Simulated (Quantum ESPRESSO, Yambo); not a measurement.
Planning a run of Quantum ESPRESSO 7.5 on FeS2 (Marcasite). The input:

```
&control
  calculation = 'nscf'
  prefix = 'x'
  outdir = 'o'
  pseudo_dir = 'pseudo'
/
&system
  ibrav = 0
  nat = 6
  ntyp = 2
  ecutwfc = 82.0
  nbnd = 114
  force_symmorphic = .true.
/
&electrons
  conv_thr = 1e-9
  electron_maxstep = 80
  diago_full_acc = .true.
  diago_thr_init = 5e-6
/
ATOMIC_SPECIES
  Fe 55.845 Fe.upf
  S 32.06 S.upf
CELL_PARAMETERS angstrom
  4.4446000000 0.0000000000 0.0000000000
  0.0000000000 5.4246000000 0.0000000000
  0.0000000000 0.0000000000 3.3864000000
ATOMIC_POSITIONS crystal
  Fe 0.0000000000 0.0000000000 0.0000000000
  Fe 0.5000000000 0.5000000000 0.5000000000
  S 0.2067948543 0.3748408759 0.0000000000
  S 0.7932051457 0.6251591241 0.0000000000
  S 0.7067948543 0.1251591241 0.5000000000
  S 0.2932051457 0.8748408759 0.5000000000
K_POINTS automatic
  2 2 2 0 0 0
```

```sh
OMP_NUM_THREADS=1 mpirun -n 4 pw.x -nk 4 -in pw.in > pw.out
```

Q: Estimate wall time and host memory on 4 MPI ranks of Arm Neoverse V1, shared host.

It took 15 s; on shared hardware allow 7.5 s to 30 s. Peak host memory was 0.51 GiB.

[Paths, hosts, dates, memory and timing lines, banners, echoed tables and standing remarks are left out of the program output.]

[Logs are printed without paths, hosts, clocks, repeated set-up lines and the standing remarks that a program may print on its own settings, such as how far it seeks lower states.]

[Runs of the session that timed out or met a known fault of the program may be left out.]

[Hosts, paths, dates, database ids (printed as entryN), source tags and the programs' standing remarks are cut or masked in the printed files.]
